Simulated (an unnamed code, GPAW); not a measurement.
## Optical response of a layer of CdBr2 (model structure)

Wanted: the polarisability per area and the absorbance of a CdBr2 (model structure) sheet. The structure is a model built here, which may or may not match a known phase. The cell is first relaxed with the unnamed code.

Main program and level: GPAW 26.7.0; DFT, RPBE, plane-wave PAW (GPAW data sets), scalar-relativistic, RPA, optical limit.

### Step 1. Starting point

The cell holds 3 atoms: 1 Cd and 2 Br. Its edges and angles: a = 4.457 Å, b = 4.457 Å, c = 30.085 Å, α = 90.0°, β = 90.0°, γ = 90.0°. All Cl replaced by Br in a single layer of CdCl2. Vacuum lies along c. The height across the vacuum is the one that the program set for its solve, not the one typed.

### Step 2. Relaxation

Spectra hang on bond lengths, so the cell is first brought to its minimum.

This step: DFT, RPBE, plane-wave PAW, default files, scalar-relativistic, relaxation (unnamed code).

input.yaml reads:

```yaml
crystal:
  lattice:
    - [4.4566655, 0.0, 0.0]
    - [0.0, 4.4566655, 0.0]
    - [0.0, 0.0, 18.87485745]
  atoms:
    - { symbol: Cd, position: [0.0, 0.0, 0.5] }
    - { symbol: Br, position: [0.5, 0.0, 0.4167539] }
    - { symbol: Br, position: [0.0, 0.5, 0.5832461] }
  periodic: [true, true, false]
kpoints:
  mp_grid: { grid: [5, 5, 1] }
scf:
  occupations: { method: fermi_dirac, width: 0.05 }
hamiltonian:
  xc: rpbe
output:
  forces: true
  stress: true
relax:
  f_tol: 0.02
  max_steps: 50
  cell: {}
```

Run with:

```bash
> dft run input.yaml --threads 1 --pin off --max-ram 4096MiB --backend cpu --events-out ev --progress --plain --runs-dir out
```

Numbers of over 12 decimals in the logs are rounded to 6 here.

Log:

```text
Warning: crystal.periodic: the lattice vector that does not repeat stood 0.000° off the slab's normal, 18.875 Å along it as the deck builds it. The run solves the slab on a vector along the normal, 30.085 Å long, with every atom where it was (on the deck's vector they left 15.73 Å outside them, and the widest stretch free of ions among them is 1.57 Å). A fractional position that the run reports is one of the run's ce [...]
crystal.periodic: the lattice vector that does not repeat stood 0.000° off the slab's normal, 18.875 Å along it as the deck builds it. The run solves the slab on a vector along the normal, 30.085 Å long, with every atom where it was (on the deck's vector they left 15.73 Å outside them, and the widest stretch free of ions among them is 1.57 Å). A fractional position that the run reports is one of the run's cell, which [...]
Engine: dft, aarch64-unknown-linux-gnu
Pseudopotentials: kind: paw
Pseudopotential: Cd, paw, valence charge 20, recommended cutoff 420 eV (normal), Cd.paw
Pseudopotential: Br, paw, valence charge 7, recommended cutoff 420 eV (normal), Br.paw
Functional definition: RPBE
  parameter kappa = 0.804
  parameter beta = 0.066725
  exchange = rpbe_x(kappa = kappa, mu = beta*pi^2/3)
  correlation = pbe_c(beta = beta)
Crystal: 3 atoms, lattice volume = 597.545 Å³
Basis set: ecut = 420 eV, 11757 PW (Γ), exchange–correlation on 60×60×432 points (8 copies of the dense FFT grid, shifted against one another)
Bands: 21, of which v1, the nominal top of the filled ones, is band 17 counted from 1 (16 counted from 0)
Symmetry: 8 space group operations
Space group: P-4m2 (ITA 115), of the structure as read, at distance tolerance 8.4e-5 Å
k-points: 6 of 25
Non-local potential: Cd, projectors of the file, l = 0: 3, l = 1: 2, l = 2: 2, l = 3: 1
Non-local potential: Br, projectors of the file, l = 0: 2, l = 1: 2, l = 2: 2
PAW form: soft (Blöchl's): semilocal exchange-correlation on the pseudo side does not see the compensation charge
PAW frozen core: Cd, regenerated for the run's functional, and the local potential with it (the file was generated under x = pbe(κ = 0.804, μ = 0.219515), c = pbe(β = 0.066725))
PAW frozen core: Br, regenerated for the run's functional, and the local potential with it (the file was generated under x = pbe(κ = 0.804, μ = 0.219515), c = pbe(β = 0.066725))
PAW one-centre angular grid: Cd, 590 points (default); XC on 64 Gauss nodes
PAW one-centre angular grid: Br, 110 points (default); XC on 64 Gauss nodes
Initial density: superposition of atomic densities (neutral atoms: chi_scale 0, normalization atom), corrected by the library's trained network
Initial wavefunctions: pseudopotential atomic-orbital guess
Functional: x = rpbe, c = pbe(β = 0.066725)
SCF iter   1: F=—  HF=-13844.428555 eV  |F-HF|=—  |Δ(HF+E_count)|=         —  Δρ=1.14e-3  dr2=9.32e-3  ethr=1.77e-3  ⟨swp⟩=14.2  Hψ=978  notcnv=0
preconditioner: auto → Resta (q_TF=auto, 1.692 Å⁻¹)  ε∞=1.5  [insulator: Δε(μ)=2.882 eV  Ē_g=11.280 eV  σ=0.050 eV  W_gap=1.00  n_scr=52 (ndim 8)  ℏωp=7.7 eV  f_vac=0.788  D(μ)=0.00/eV (n_scr^D=0)  ε∞_Penn≈1.5  vacuum switching on, ρ_ref=9.2e-3 e/Å³]
SCF iter   2: F=—  HF=-13844.431052 eV  |F-HF|=—  |Δ(HF+E_count)|=   2.50e-3  Δρ=4.19e-4  dr2=9.24e-4  ethr=2.74e-5  ⟨swp⟩=4.0  Hψ=369  notcnv=0
SCF iter   3: F=—  HF=-13844.431290 eV  |F-HF|=—  |Δ(HF+E_count)|=   2.38e-4  Δρ=2.02e-4  dr2=1.67e-4  ethr=2.72e-6  ⟨swp⟩=2.3  Hψ=209  notcnv=0
SCF iter   4: F=—  HF=-13844.431548 eV  |F-HF|=—  |Δ(HF+E_count)|=   2.57e-4  Δρ=1.09e-4  dr2=6.07e-5  ethr=4.91e-7  ⟨swp⟩=2.5  Hψ=235  notcnv=0
SCF iter   5: F=—  HF=-13844.431578 eV  |F-HF|=—  |Δ(HF+E_count)|=   3.05e-5  Δρ=2.10e-5  dr2=4.06e-6  ethr=1.78e-7  ⟨swp⟩=2.5  Hψ=219  notcnv=0
SCF iter   6: F=—  HF=-13844.431580 eV  |F-HF|=—  |Δ(HF+E_count)|=   1.90e-6  Δρ=7.09e-6  dr2=5.45e-7  ethr=1.19e-8  ⟨swp⟩=2.5  Hψ=223  notcnv=0
SCF iter   7: F=-13844.431580 eV  HF=-13844.431580 eV  |F-HF|=5.33e-9  |Δ(HF+E_count)|=   5.79e-8  Δρ=1.06e-6  dr2=6.15e-9  ethr=2.94e-10  ⟨swp⟩=6.5  Hψ=557  notcnv=0
SCF 1 converged in 7 iterations: F = -13844.431580 eV  dr2 = 6.15e-9
  greatest PAW one-centre occupation: 1.000 electrons in one spin orbital (limit 2), on the Cd atom at site 0 (counted from 0), in its partial waves of l = 0
relax step   1: F+E_penalty+E_count = -13844.43158001 eV  Δ(F+E_penalty+E_count) = +0.000e0 eV  max|allowed force component| = 1.675e-1 eV/Å  Δτ_max = 0.0000 Å  P = -0.684 N/m  Ω = 597.545 Å³  fix = [c, alpha, beta]  reactions: c +0.000 N/m  (7 SCF iters, dr2 threshold 1.00e-7 eV, accepted)
Crystal: 3 atoms, lattice volume = 590.686 Å³
Basis set: ecut = 420 eV, 11653 PW (Γ), exchange–correlation on 60×60×432 points (8 copies of the dense FFT grid, shifted against one another)
Initial density: handed on by an earlier stage of this run
Initial wavefunctions: those handed on with the density
iter 1 solved again at ethr=6.18e-6 eV; its pass at ethr=3.10e-3 eV (dr2=2.10e-3 eV) is discarded
SCF iter   1: F=—  HF=-13844.444079 eV  |F-HF|=—  |Δ(HF+E_count)|=         —  Δρ=5.06e-4  dr2=2.25e-3  ethr=6.18e-6  ⟨swp⟩=3.0  Hψ=859  notcnv=0
preconditioner: auto → Resta (q_TF=auto, 1.695 Å⁻¹)  ε∞=1.5  [insulator: Δε(μ)=2.983 eV  Ē_g=11.340 eV  σ=0.050 eV  W_gap=1.00  n_scr=52 (ndim 8)  ℏωp=7.8 eV  f_vac=0.789  D(μ)=0.00/eV (n_scr^D=0)  ε∞_Penn≈1.5  vacuum switching on, ρ_ref=9.3e-3 e/Å³]
SCF iter   2: F=—  HF=-13844.443587 eV  |F-HF|=—  |Δ(HF+E_count)|=   4.92e-4  Δρ=2.44e-4  dr2=2.07e-4  ethr=6.18e-6  ⟨swp⟩=2.0  Hψ=161  notcnv=0
SCF iter   3: F=—  HF=-13844.443555 eV  |F-HF|=—  |Δ(HF+E_count)|=   3.22e-5  Δρ=9.11e-5  dr2=3.23e-5  ethr=6.08e-7  ⟨swp⟩=2.0  Hψ=202  notcnv=0
SCF iter   4: F=—  HF=-13844.443562 eV  |F-HF|=—  |Δ(HF+E_count)|=   7.30e-6  Δρ=1.89e-5  dr2=1.66e-6  ethr=9.49e-8  ⟨swp⟩=3.2  Hψ=242  notcnv=0
SCF iter   5: F=-13844.443563 eV  HF=-13844.443563 eV  |F-HF|=2.07e-8  |Δ(HF+E_count)|=   6.99e-7  Δρ=6.25e-6  dr2=1.57e-7  ethr=8.82e-10  ⟨swp⟩=6.0  Hψ=547  notcnv=0
SCF 2 converged in 5 iterations: F = -13844.443563 eV  dr2 = 1.57e-7
relax step   2: F+E_penalty+E_count = -13844.44356261 eV  Δ(F+E_penalty+E_count) = -1.198e-2 eV  max|allowed force component| = 5.057e-2 eV/Å  Δτ_max = 0.0438 Å  P = -0.219 N/m  Ω = 590.686 Å³  energy of the carried Pulay correction = +1.676e-4 eV  fix = [c, alpha, beta]  reactions: c -0.000 N/m  (5 SCF iters, dr2 threshold 3.00e-7 eV, accepted)
Crystal: 3 atoms, lattice volume = 584.883 Å³
Basis set: ecut = 420 eV, 11509 PW (Γ), exchange–correlation on 60×60×432 points (8 copies of the dense FFT grid, shifted against one another)
iter 1 solved again at ethr=1.03e-6 eV; its pass at ethr=3.10e-3 eV (dr2=3.49e-4 eV) is discarded
SCF iter   1: F=—  HF=-13844.447601 eV  |F-HF|=—  |Δ(HF+E_count)|=         —  Δρ=2.22e-4  dr2=4.09e-4  ethr=1.03e-6  ⟨swp⟩=4.0  Hψ=876  notcnv=0
preconditioner: auto → Resta (q_TF=auto, 1.698 Å⁻¹)  ε∞=1.5  [insulator: Δε(μ)=3.008 eV  Ē_g=11.329 eV  σ=0.050 eV  W_gap=1.00  n_scr=52 (ndim 8)  ℏωp=7.8 eV  f_vac=0.788  D(μ)=0.00/eV (n_scr^D=0)  ε∞_Penn≈1.5  vacuum switching on, ρ_ref=9.3e-3 e/Å³]
SCF iter   2: F=—  HF=-13844.447538 eV  |F-HF|=—  |Δ(HF+E_count)|=   6.25e-5  Δρ=1.08e-4  dr2=5.61e-5  ethr=1.03e-6  ⟨swp⟩=2.0  Hψ=159  notcnv=0
SCF iter   3: F=—  HF=-13844.447514 eV  |F-HF|=—  |Δ(HF+E_count)|=   2.39e-5  Δρ=3.86e-5  dr2=9.30e-6  ethr=1.65e-7  ⟨swp⟩=2.0  Hψ=202  notcnv=0
SCF iter   4: F=—  HF=-13844.447516 eV  |F-HF|=—  |Δ(HF+E_count)|=   1.15e-6  Δρ=1.09e-5  dr2=5.54e-7  ethr=2.74e-8  ⟨swp⟩=3.0  Hψ=245  notcnv=0
SCF iter   5: F=-13844.447516 eV  HF=-13844.447516 eV  |F-HF|=2.98e-8  |Δ(HF+E_count)|=   1.51e-7  Δρ=3.52e-6  dr2=4.95e-8  ethr=4.70e-10  ⟨swp⟩=6.0  Hψ=540  notcnv=0
SCF 3 converged in 5 iterations: F = -13844.447516 eV  dr2 = 4.95e-8
relax step   3: F+E_penalty+E_count = -13844.44751579 eV  Δ(F+E_penalty+E_count) = -3.953e-3 eV  max|allowed force component| = 3.191e-2 eV/Å  Δτ_max = 0.0160 Å  P = -0.194 N/m  Ω = 584.883 Å³  energy of the carried Pulay correction = +3.119e-4 eV  fix = [c, alpha, beta]  reactions: c -0.000 N/m  (5 SCF iters, dr2 threshold 1.60e-7 eV, accepted)
[...]
relax step   4: F+E_penalty+E_count = -13844.45427064 eV  Δ(F+E_penalty+E_count) = -6.755e-3 eV  max|allowed force component| = 6.701e-3 eV/Å  Δτ_max = 0.0545 Å  P = +0.009 N/m  Ω = 561.280 Å³  energy of the carried Pulay correction = +9.245e-4 eV  fix = [c, alpha, beta]  reactions: c +0.000 N/m  (6 SCF iters, dr2 threshold 6.36e-8 eV, accepted)
Initial wavefunctions: pseudopotential atomic-orbital guess (no wavefunctions were taken with the density)
iter 1 solved again at ethr=1.22e-5 eV; its pass at ethr=3.10e-3 eV (dr2=4.14e-3 eV) is discarded
SCF iter   1: F=—  HF=-13844.453271 eV  |F-HF|=—  |Δ(HF+E_count)|=         —  Δρ=4.50e-5  dr2=1.89e-6  ethr=1.22e-5  ⟨swp⟩=3.0  Hψ=1271  notcnv=0
eigensolver tolerance schedule: the retry pair's looser diagonalisation over-reported the residual by 2189.16 of it (diagonalisation noise at an unbounded share of the residual, at the tolerance the schedule requests for it); recorded, not acted on — ethr = c·dr2/N_el stays at c = 1.0e-1
preconditioner: auto → Resta (q_TF=auto, 1.710 Å⁻¹)  ε∞=1.5  [insulator: Δε(μ)=3.042 eV  Ē_g=11.363 eV  σ=0.050 eV  W_gap=1.00  n_scr=52 (ndim 8)  ℏωp=8.0 eV  f_vac=0.784  D(μ)=0.00/eV (n_scr^D=0)  ε∞_Penn≈1.5  vacuum switching on, ρ_ref=9.4e-3 e/Å³]
SCF iter   2: F=—  HF=-13844.453276 eV  |F-HF|=—  |Δ(HF+E_count)|=   4.23e-6  Δρ=2.01e-5  dr2=5.48e-7  ethr=5.55e-9  ⟨swp⟩=4.2  Hψ=374  notcnv=0
SCF iter   3: F=—  HF=-13844.453276 eV  |F-HF|=—  |Δ(HF+E_count)|=   7.29e-7  Δρ=7.38e-6  dr2=1.06e-7  ethr=1.61e-9  ⟨swp⟩=2.3  Hψ=207  notcnv=0
SCF iter   4: F=—  HF=-13844.453276 eV  |F-HF|=—  |Δ(HF+E_count)|=   7.00e-8  Δρ=1.23e-6  dr2=3.95e-9  ethr=3.11e-10  ⟨swp⟩=3.2  Hψ=265  notcnv=0
SCF iter   5: F=—  HF=-13844.453276 eV  |F-HF|=—  |Δ(HF+E_count)|=   3.87e-9  Δρ=3.83e-7  dr2=2.67e-10  ethr=1.16e-11  ⟨swp⟩=2.8  Hψ=206  notcnv=0
SCF iter   6: F=—  HF=-13844.453276 eV  |F-HF|=—  |Δ(HF+E_count)|=  6.77e-10  Δρ=8.12e-8  dr2=4.05e-11  ethr=1.00e-12  ⟨swp⟩=2.5  Hψ=236  notcnv=0
SCF iter   7: F=-13844.453276 eV  HF=-13844.453276 eV  |F-HF|=8.55e-11  |Δ(HF+E_count)|=  4.00e-11  Δρ=1.81e-8  dr2=1.48e-12  ethr=1.00e-12  ⟨swp⟩=8.0  Hψ=697  notcnv=0
SCF 5 converged in 7 iterations: F = -13844.453276 eV  dr2 = 1.48e-12
relax step   5: F+E_penalty+E_count = -13844.45327636 eV  Δ(F+E_penalty+E_count) = +9.943e-4 eV  max|allowed force component| = 6.573e-3 eV/Å  Δτ_max = 0.0000 Å  P = +0.009 N/m  Ω = 561.280 Å³  fix = [c, alpha, beta]  reactions: c +0.000 N/m  stress off target by 9.16e-3 N/m on what of the cell is left free  SCF on the basis re-selected at this cell (its energy is not comparable with the rows above)  (7 SCF iters)
basis re-selected at this cell: Δ(F+E_penalty+E_count) = +9.943e-4 eV, ΔP = +0.001 N/m vs the last step (what re-selecting the basis moved, of the pressure what is left beyond the Pulay correction that the steps carried, after the strain that the cell walked since its last selection, with what the two solves' SCF thresholds leave and, on support functions, any second-order correction that the steps lacked; it is no m [...]
SCF converged after 7 iterations
Free energy (F): -13844.453276 eV
Harris-Foulkes:  -13844.453276 eV  (|F-HF|=8.55e-11)
Internal energy: -13844.453276 eV  (E = F + TS)
E sigma→0 (E₀):  -13844.453276 eV
Fermi energy:    -5.650704 eV
--- Per-component energies (eV) ---
  E_band       = -949.480658
  E_kinetic    = 768.645017
  E_local      = -39724.038405  (includes V_loc(G=0)·N_el)
  E_nonlocal   = 172.691996
  E_hartree    = 19411.515273
  E_xc         = -705.128310
  E_vxc        = -425.067299  (∫ρ·V_xc dr)
  E_paw        = -8597.444406  (= ΣΔE_a)
  E_vpaw       = -564.742558  (= ΣTr[D̂ρ^β])
  E_aug_tail   = 0.000013  (compensation charges beyond the density's cutoff)
  E_ewald      = 14829.536712
  E_core_change = -0.231166  (= ΣΔE_core)
  E_smearing   = -0.000000  (= −TS)
  E_closure    = -0.000000  (closes the sum)
  Σ components = -13844.453276   (vs F -13844.453276, Δ=0.00e0)
--- Forces (eV/Å), atoms counted from 1 ---
  atom   1  Cd    -0.00000000    -0.00000000     0.00000000
  atom   2  Br     0.00000000     0.00000000     0.00657277
  atom   3  Br     0.00000000     0.00000000    -0.00657277
  max |Σ_I F_I| component: 8.33e-17 eV/Å
--- 2D stress c σ (N/m, compression-positive) ---
        0.009161       0.000000      -0.000000
        0.000000       0.009161      -0.000000
       -0.000000      -0.000000       0.000000
  P = ½ c Tr σ = 0.0092 N/m
--- Relaxed structure (4 steps of the walk, 4 accepted, 1 SCFs on fresh bases) ---
  F+E_penalty+E_count = -13844.45327636 eV   max|allowed force component| = 6.573e-3 eV/Å   (the final SCF, on the basis selected at the relaxed cell)
  cell:  # Å, volume = 561.2804 Å³
    - [4.319313, 0, 0]
    - [0, 4.319313, 0.0]
    - [0, 0.0, 30.085033]
  atoms:
    - { symbol: Cd, position: [0, 0, 0.313692] }
    - { symbol: Br, position: [0.5, 0, 0.260577] }
    - { symbol: Br, position: [0, 0.5, 0.366807] }
```

Elapsed: 25 s, on 1 thread of Arm Neoverse V2, shared host; peak memory 0.52 GiB.

With the open boundary the program solves in a cell lengthened to 30.1 Å along the normal; volumes below are of that cell.

The steps of the relaxation:

```tsv
step	energy less that of the first step (eV)	largest force component (eV/Å)	volume (Å³)
1	0.0000	0.1675	597.54
2	-0.0120	0.0506	590.69
3	-0.0159	0.0319	584.88
4	-0.0227	0.0067	561.28
5*	-0.0217	0.0066	561.28
```

Relaxation steps marked * repeat the geometry before them on a plane-wave basis chosen anew for their cell, so energy and pressure can jump there.

The run keeps the 8 symmetry operations that it works with, so distortions that break them were not tested.

```tsv
cell as run	before	after	change
a (Å)	4.457	4.319	-3.1 %
b (Å)	4.457	4.319	-3.1 %
```

The atoms that moved most (Å, along periodic axes as changes of fractional coordinates times the final cell, across vacuum about the mean position):

```tsv
atom	dx	dy	dz	length
Br3	0.000	0.000	0.027	0.027
Br2	0.000	0.000	-0.027	0.027
```

The relaxed structure:

```cif
data_structure
_symmetry_space_group_name_H-M 'P 1'
_symmetry_Int_Tables_number 1
_cell_length_a 4.3193
_cell_length_b 4.3193
_cell_length_c 30.0850
_cell_angle_alpha 90.000
_cell_angle_beta 90.000
_cell_angle_gamma 90.000
_cell_volume 561.28
loop_
_atom_site_label
_atom_site_type_symbol
_atom_site_fract_x
_atom_site_fract_y
_atom_site_fract_z
_atom_site_occupancy
Cd1 Cd 0.00000 0.00000 0.31369 1
Br2 Br 0.50000 0.00000 0.26058 1
Br3 Br 0.00000 0.50000 0.36681 1
```

The relaxation ends with a largest force component of 0.0066 eV/Å.

(Continued in part 2 of 2.)

[Machine, clock and banner lines and Python warnings are left out of the logs.]

[Logs are printed without paths, hosts, clocks, repeated set-up lines and the standing remarks that a program may print on its own settings, such as how far it seeks lower states.]

[Hosts, paths, dates, database ids (printed as entryN), source tags and the programs' standing remarks are cut or masked in the printed files.]
